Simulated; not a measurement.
# I-43d (COD entry) Si3N4, size series (28 atoms): cost and accuracy of settings

One fixed geometry of I-43d (COD entry) Si3N4, size series (28 atoms) is solved on a ladder of settings. A setting counts as converged where the r.m.s. difference of forces stays under 1 % of the r.m.s. force.

Calculated with an electronic-structure code; Kohn-Sham DFT, PBE, PAW (set soft_2), plane waves.

Most raw output is cut from this account.

**1. Set-up**

The cell holds 28 atoms: 12 Si and 16 N. Its edges and angles: a = 6.475 Å, b = 6.475 Å, c = 6.475 Å, α = 90.0°, β = 90.0°, γ = 90.0°. It derives from Si3N4 (I-43d, COD entry), repeated 1×1×1. I-43d (COD entry) Si3N4 (cell 6.475, 6.475, 6.475, 90, 90, 90), 1 x 1 x 1 conventional cells; every coordinate displaced by a Gaussian of 0.03 Å.

Coordinates:

```cif
data_structure
_symmetry_space_group_name_H-M 'P1'
_symmetry_Int_Tables_number 1
_cell_length_a 6.4747
_cell_length_b 6.4747
_cell_length_c 6.4747
_cell_angle_alpha 90.000
_cell_angle_beta 90.000
_cell_angle_gamma 90.000
_cell_volume 271.43
loop_
_atom_site_label
_atom_site_type_symbol
_atom_site_symmetry_multiplicity
_atom_site_Wyckoff_symbol
_atom_site_fract_x
_atom_site_fract_y
_atom_site_fract_z
_atom_site_occupancy
Si1 Si 1 a 0.37273 0.50933 0.75358 1
Si2 Si 1 a 0.12380 0.50032 0.24703 1
Si3 Si 1 a 0.62771 0.99491 0.75119 1
Si4 Si 1 a 0.87603 0.99542 0.25413 1
Si5 Si 1 a 0.76190 0.37470 0.50001 1
Si6 Si 1 a 0.24694 0.12756 0.50192 1
Si7 Si 1 a 0.74324 0.62300 0.00696 1
Si8 Si 1 a 0.24791 0.87406 0.00555 1
Si9 Si 1 a 0.49175 0.74254 0.37472 1
Si10 Si 1 a 0.50434 0.25444 0.12701 1
Si11 Si 1 a 0.99885 0.75498 0.61590 1
Si12 Si 1 a 0.99797 0.24890 0.87519 1
N1 N 1 a 0.28074 0.28253 0.28629 1
N2 N 1 a 0.21447 0.71947 0.78339 1
N3 N 1 a 0.71351 0.78201 0.22002 1
N4 N 1 a 0.77921 0.21709 0.72114 1
N5 N 1 a 0.53374 0.53078 0.53531 1
N6 N 1 a 0.96698 0.46925 0.02572 1
N7 N 1 a 0.02797 0.96656 0.47199 1
N8 N 1 a 0.47591 0.02707 0.96916 1
N9 N 1 a 0.77778 0.78554 0.78509 1
N10 N 1 a 0.72011 0.22485 0.28558 1
N11 N 1 a 0.22405 0.27879 0.71428 1
N12 N 1 a 0.28279 0.72707 0.21377 1
N13 N 1 a 0.03115 0.02901 0.03349 1
N14 N 1 a 0.46502 0.96814 0.52781 1
N15 N 1 a 0.52944 0.46933 0.96296 1
N16 N 1 a 0.97769 0.53711 0.46844 1
```

**2. Plane-wave single point**

The first run fixes the reference, at a cutoff of 420 eV.

Contents of input.yaml:

```yaml
crystal:
  lattice:
    - [6.4747, 0.0, 0.0]
    - [0.0, 6.4747, 0.0]
    - [0.0, 0.0, 6.4747]
  atoms:
    - { symbol: Si, position: [0.37273, 0.50933, 0.75358] }
    - { symbol: Si, position: [0.1238, 0.50032, 0.24703] }
    - { symbol: Si, position: [0.62771, 0.99491, 0.75119] }
    - { symbol: Si, position: [0.87603, 0.99542, 0.25413] }
    [... 18 atom lines left out ...]
    - { symbol: "N", position: [0.22405, 0.27879, 0.71428] }
    - { symbol: "N", position: [0.28279, 0.72707, 0.21377] }
    - { symbol: "N", position: [0.03115, 0.02901, 0.03349] }
    - { symbol: "N", position: [0.46502, 0.96814, 0.52781] }
    - { symbol: "N", position: [0.52944, 0.46933, 0.96296] }
    - { symbol: "N", position: [0.97769, 0.53711, 0.46844] }
kpoints:
  mp_grid: { grid: [2, 2, 2] }
hamiltonian:
  xc: pbe
scf:
  occupations: { method: gaussian, width: 0.025 }
output:
  forces: true
  stress: true
  populations: intrinsic
  dos:
    method: { smearing: { sigma: 0.1 } }
    de: 0.1
    projected: { site_lists: { "N": ["N"], Si: [Si] } }
  eigenvalues: true
  write_density: true
  write_potential: true
  volumetric_format: npy
  elf: true
```

On the command line:

```sh
$ dft run input.yaml --threads 4 --pin off --max-ram 8192MiB --backend cpu --events-out ev --progress --plain --runs-dir out
```

Run time: 4.7 s. Hardware: 4 threads of Arm Neoverse V2, shared host; peak memory 0.9 GiB; 18 s of CPU time.

Read from the output:

| Item | Value |
| --- | --- |
| free energy | -13799.9378 eV |
| free energy per atom | -492.8549 eV/atom |
| SCF cycles | 7 |
| pressure | 2.743 GPa |
| r.m.s. force component | 0.96 eV/Å |
| longest force | 3.18 eV/Å |
| Fermi energy | 11.34 eV |
| gap (highest filled to lowest empty level) | 3.745 eV |

The r.m.s. force component of 0.96 eV/Å and the pressure of 2.7 GPa set the scale for the differences below.

**3. K-mesh 3×3×3**

Large cells are often run on few k-points; this run checks whether the reference had enough.

input.yaml, the sections that differ from step 2:

```yaml
kpoints:
  mp_grid: { grid: [3, 3, 3] }
output:
  forces: true
  stress: true
  populations: true
  dos:
    method: { smearing: { sigma: 0.15 } }
    de: 0.1
    projected: { site_lists: { "N": ["N"], Si: [Si] } }
  eigenvalues: true
# crystal, hamiltonian, scf: as in step 2
```

The job ended after 14 s (4 threads; peak memory 0.89 GiB; 55 s of CPU time).

Forces differ from the reference by 2.5 meV/Å r.m.s., 0.26 % of their size, well within a tolerance of 1 %; the energy by -0.58 meV/atom and the gap by +0.064 eV. It took 14 s and 7 cycles; the reference's time can't be set against it, since the two runs asked for unlike analyses.

**4. Γ point alone**

Dropping to Γ tests how far the cell itself samples the zone.

Edit input.yaml of step 3 so:

```diff
@@ -8,3 +8,3 @@
 kpoints:
-  mp_grid: { grid: [3, 3, 3] }
+  mp_grid: { grid: [1, 1, 1] }
 hamiltonian:
```

Run time: 1.4 s. Hardware: 4 threads; peak memory 0.36 GiB; 3.6 s of CPU time.

Forces differ from the reference by 211 meV/Å r.m.s., 22 % of their size, far over a tolerance of 1 %; the energy by +99 meV/atom, the pressure by +1.5 GPa and the gap by +0.56 eV. The setting is coarser than the default on purpose.

**5. Functional LDA**

LDA has no gradient correction and tends to overbind.

This step: Kohn-Sham DFT, LDA, PAW (set soft_2), plane waves.

input.yaml, the sections that differ from step 4:

```yaml
kpoints:
  mp_grid: { grid: [2, 2, 2] }
hamiltonian:
  xc: lda
output:
  forces: true
  stress: true
  populations: true
  dos:
    method: { smearing: { sigma: 0.1 } }
    de: 0.1
    projected: { site_lists: { "N": ["N"], Si: [Si] } }
  eigenvalues: true
# crystal, scf: as in step 4
```

The job ended after 4.3 s (4 threads; peak memory 0.83 GiB).

Forces differ from the reference by 37 meV/Å r.m.s., 3.8 % of their size; the pressure by -9.6 GPa and the gap by -0.17 eV.

**6. Support functions medium**

With localised support functions most steps grow linearly with size, though the diagonalisation grows faster unless the density matrix is cut; this run measures error and cost at this size. The level medium gives here a grid of 36×36×36 points and a radius of 3.39 Å.

This step: Kohn-Sham DFT, PBE, PAW (set soft_2), localised support functions (medium).

input.yaml, the sections that differ from step 5:

```yaml
hamiltonian:
  xc: pbe
scf:
  occupations: { method: gaussian, width: 0.025 }
  eigensolver: { kind: { support_functions: { accuracy: medium } } }
  max_iter: 150
output:
  forces: true
  stress: true
  eigenvalues: true
# crystal, kpoints: as in step 5
```

Elapsed: 50 s, on 4 threads; peak memory 0.81 GiB; 3.2 min of CPU time.

The program notes that the band table was not solved further than the SCF left it and it switched symmetry off.

Keys that differ from the reference: support_functions.accuracy = "medium" and scf.max_iter = 150.

Forces differ from the reference by 0.51 meV/Å r.m.s., 0.053 % of their size, well within a tolerance of 1 %; the energy by -2.9 meV/atom and the pressure by +0.030 GPa. It took 50 s and 9 cycles; the reference's time can't be set against it, since the two runs asked for unlike analyses.

**7. Functional r2SCAN (500 eV)**

The meta-GGA r2SCAN uses the kinetic energy density as well as the density and its gradient. Besides, the cutoff goes from 420 to 500 eV.

This step: Kohn-Sham DFT, r2SCAN, PAW (set soft_2), plane waves.

input.yaml, the sections that differ from step 6:

```yaml
hamiltonian:
  xc: r2scan
scf:
  occupations: { method: gaussian, width: 0.025 }
output:
  forces: true
  stress: true
  populations: true
  dos:
    method: { smearing: { sigma: 0.08 } }
    de: 0.1
    projected: { site_lists: { "N": ["N"], Si: [Si] } }
  eigenvalues: true
# crystal, kpoints: as in step 6
```

It took 10 s on 4 threads; peak memory 1.4 GiB.

Forces differ from the reference by 42 meV/Å r.m.s., 4.3 % of their size; the pressure by -6.0 GPa and the gap by +0.60 eV. It took 10 s and 7 cycles; the reference's time can't be set against it, since the two runs asked for unlike analyses.

**8. Norm-conserving potentials (1240 eV)**

The potentials are swapped, which tests an error that a higher cutoff doesn't remove. Both sets freeze the same number of core electrons. Besides, the cutoff goes from 420 to 1240 eV.

This step: Kohn-Sham DFT, PBE, norm-conserving pseudopotentials, plane waves.

Edit input.yaml of step 7 so:

```diff
@@ -10,3 +10,4 @@
 hamiltonian:
-  xc: r2scan
+  xc: pbe
+  pseudopotentials: { kind: nc }
 scf:
@@ -18,3 +19,3 @@
   dos:
-    method: { smearing: { sigma: 0.08 } }
+    method: { smearing: { sigma: 0.1 } }
     de: 0.1
```

Run time: 19 s. Hardware: 4 threads; peak memory 2.8 GiB; 75 s of CPU time.

Forces differ from the reference by 10.0 meV/Å r.m.s., 1.0 % of their size; the pressure by +0.45 GPa and the gap by -0.016 eV. It took 19 s and 9 cycles; the reference's time can't be set against it, since the two runs asked for unlike analyses.

**9. Cutoff 500 eV**

A higher cutoff tests whether the basis of the reference is converged. It goes from 420 to 500 eV.

This step: Kohn-Sham DFT, PBE, PAW (set soft_2), plane waves.

input.yaml, the sections that differ from step 8:

```yaml
hamiltonian:
  xc: pbe
output:
  forces: true
  stress: true
  populations: intrinsic
  dos:
    method: { smearing: { sigma: 0.15 } }
    de: 0.1
    projected: { site_lists: { "N": ["N"], Si: [Si] } }
  eigenvalues: true
basis:
  ecutwfc: "500 eV"
# crystal, kpoints, scf: as in step 8
```

Elapsed: 5.2 s, on 4 threads; peak memory 1 GiB; 20 s of CPU time.

Forces differ from the reference by 0.23 meV/Å r.m.s., 0.024 % of their size, well within a tolerance of 1 %; the energy by -2.3 meV/atom and the pressure by +0.031 GPa.

**10. Support functions high**

The cell is solved in localised support functions. The level high gives here a grid of 48×48×48 points and a radius of 4.05 Å.

This step: Kohn-Sham DFT, PBE, PAW (set soft_2), localised support functions (high).

input.yaml, the sections that differ from step 9:

```yaml
scf:
  occupations: { method: gaussian, width: 0.025 }
  eigensolver: { kind: { support_functions: { accuracy: high } } }
  max_iter: 150
output:
  forces: true
  stress: true
  eigenvalues: true
# crystal, kpoints, hamiltonian: as in step 9
# basis: removed
```

The job ended after 2.5 min (4 threads; peak memory 2 GiB; 9.7 min of CPU time).

Keys that differ from the reference: support_functions.accuracy = "high" and scf.max_iter = 150.

Forces differ from the reference by 0.28 meV/Å r.m.s., 0.029 % of their size, well within a tolerance of 1 %; the energy by -3.0 meV/atom. It took 2.5 min and 15 cycles; the reference's time can't be set against it, since the two runs asked for unlike analyses.

**11. A changed input**

A doubtful change is made on purpose, to see how the program answers.

This step: Kohn-Sham DFT, gga, PAW (set soft_2), plane waves.

input.yaml, the sections that differ from step 10:

```yaml
hamiltonian:
  xc: gga
scf:
  occupations: { method: gaussian, width: 0.025 }
  max_iter: 60
output:
  forces: true
# crystal, kpoints: as in step 10
```

Run time: 0.02 s. Hardware: 4 threads; peak memory 0.021 GiB.

The run ended with an error.

The program's message: “Error: YAML parse error: error: line 38 column 7: hamiltonian.xc: unknown variant `gga`, expected one of `lda`, `lda-pw`, `pw92`, `pbe`, `pbesol`, `rpbe`, `revpbe`, `blyp`, `pbe0`, `revpbe0`, `b3lyp`, …”

The fault in the input: an unknown functional (hamiltonian.xc = "gga"). The fix is to type the functional by a name that the program lists.

**12. All settings compared**

Each row is set against the plane-wave reference (Kohn-Sham DFT, PBE, PAW (set soft_2), plane waves; r.m.s. force component 0.960 eV/Å). Energies are set beside the reference only for runs with its functional, potentials and electron count. The program adds a Pulay correction for the finite basis to its stress, so pressure follows the cutoff otherwise than in a code without one. Times are for 4 threads of Arm Neoverse V2, shared host. The reference's time includes the DOS, ELF and grids, which some other runs skip.

```csv
run,"Δ force, r.m.s. (meV/Å)",share of r.m.s. force (%),Δ energy (meV/atom),Δ pressure (GPa),Δ gap (eV),cycles,time,host memory (GiB)
reference,-,-,-,-,-,7,4.7 s,0.90
k-mesh 3×3×3,2.46,0.256,-0.578,0.0105,0.0636,7,14 s,0.89
Γ point alone,211,22.0,99.1,1.52,0.562,7,1.4 s,0.36
functional LDA,36.5,3.80,-,-9.60,-0.171,7,4.3 s,0.83
support functions medium,0.512,0.0533,-2.93,0.0296,-3.0e-4,9,50 s,0.81
functional r2SCAN (500 eV),41.6,4.34,-,-5.98,0.596,7,10 s,1.4
norm-conserving potentials (1240 eV),9.99,1.04,-,0.453,-0.0164,9,19 s,2.8
cutoff 500 eV,0.233,0.0243,-2.30,0.0311,-2.0e-4,7,5.2 s,1.0
support functions high,0.28,0.0292,-2.96,0.0084,-1.0e-4,15,2.5 min,2
```

**13. What the reference run shows**

With the settings judged, the reference run is read for its physics.

Length of the force by element:

```csv
element,coordination,atoms,mean length of the force (eV/Å),spread,least,most
N,all,16,1.28,0.702,0.485,2.91
Si,all,12,1.78,0.658,0.733,3.18
```

Intrinsic-atomic-orbital charges by element:

```csv
element,coordination,atoms,mean charge (e),spread,least,most
N,all,16,-1.04,0.0064,-1.06,-1.04
Si,all,12,1.39,0.01,1.38,1.41
```

States in the cell by windows of 1 eV, zero at the Fermi level; the larger projections on atomic orbitals stand beside the total:

```csv
from (eV),to (eV),total,N p,Si p,N s,Si s
-10,-9,6.7,4.0,1.1,0.5,1.0
-9,-8,8.9,5.7,2.2,0.3,0.5
-8,-7,10.7,7.3,2.6,0.4,0.3
-7,-6,16.7,12.4,3.3,0.4,0.3
-6,-5,9.9,8.2,1.4,0.1,0.1
-5,-4,10.9,9.4,0.8,0.3,0.1
-4,-3,9.7,8.7,0.4,0.2,0.1
-3,-2,8.6,7.9,0.4,0.1,0.0
-2,-1,1.8,1.7,0.1,0.0,0.0
-1,1,0.0,0.0,0.0,0.0,0.0
1,2,0.7,0.0,0.4,0.1,0.1
2,3,6.0,0.5,2.9,0.9,0.6
3,4,10.0,1.1,4.6,1.7,1.1
4,5,10.5,1.2,4.4,1.6,1.7
```

Between -21 and -10 eV lie 44 more states.

The levels nearest the highest filled one (over half full), pooled over k-points and spins:

```csv
level less the highest filled one (eV),occupation
-0.0543,2
-0.047,2
-0.0464,2
-0.0255,2
-0.0129,2
0,2
3.75,0
3.81,0
3.84,0
3.98,0
4.00,0
4.01,0
```

Valence density in the ac plane at fractional y = 0.254, with atoms of Si and N within 0.2 Å of it. It is the smooth field of the valence electrons, not physical close to the nuclei.

Values in e/Å³, 10 rows by 16 columns, each cell a mean:
```
0.2 0.2 0.2 0.1 0.1 0.1 0.1 0.2 0.2 0.2 0.1 0.1 0.1 0.2 0.3 0.2
0.2 0.5 0.8 1.0 0.8 0.3 0.1 0.1 0.1 0.1 0.2 0.6 1.0 1.0 0.7 0.3
0.3 0.7 1.8 3.2 2.9 1.1 0.3 0.1 0.1 0.1 0.5 1.8 3.2 2.5 1.1 0.4
0.1 0.3 1.0 2.1 1.8 0.7 0.2 0.1 0.1 0.1 0.3 1.0 1.8 1.4 0.5 0.2
0.1 0.1 0.3 0.5 0.5 0.3 0.1 0.1 0.1 0.1 0.2 0.3 0.5 0.4 0.2 0.1
0.1 0.1 0.2 0.5 0.7 0.6 0.3 0.1 0.1 0.2 0.4 0.7 0.7 0.4 0.2 0.1
0.1 0.1 0.4 1.5 2.8 2.2 0.8 0.3 0.2 0.5 1.5 2.7 2.3 0.9 0.2 0.1
0.1 0.1 0.4 1.4 2.6 2.2 1.1 0.5 0.3 0.7 1.7 2.7 2.2 0.8 0.2 0.1
0.1 0.1 0.1 0.3 0.5 0.5 0.5 0.2 0.1 0.3 0.5 0.5 0.4 0.2 0.1 0.1
0.3 0.2 0.1 0.1 0.1 0.1 0.2 0.3 0.3 0.3 0.2 0.1 0.1 0.1 0.2 0.2
```
Columns run along a (6.5 Å), rows up along c (6.5 Å). Atoms in or near the plane, at fractional coordinates: Si at (0.50, 0.13), Si at (0.00, 0.88), N at (0.28, 0.29), N at (0.72, 0.29), N at (0.22, 0.71).

[end of part 1 of 2]

[Logs are printed without paths, hosts, clocks, repeated set-up lines and the standing remarks that a program may print on its own settings, such as how far it seeks lower states.]

[Hosts, paths, dates, database ids (printed as entryN), source tags and the programs' standing remarks are cut or masked in the printed files.]
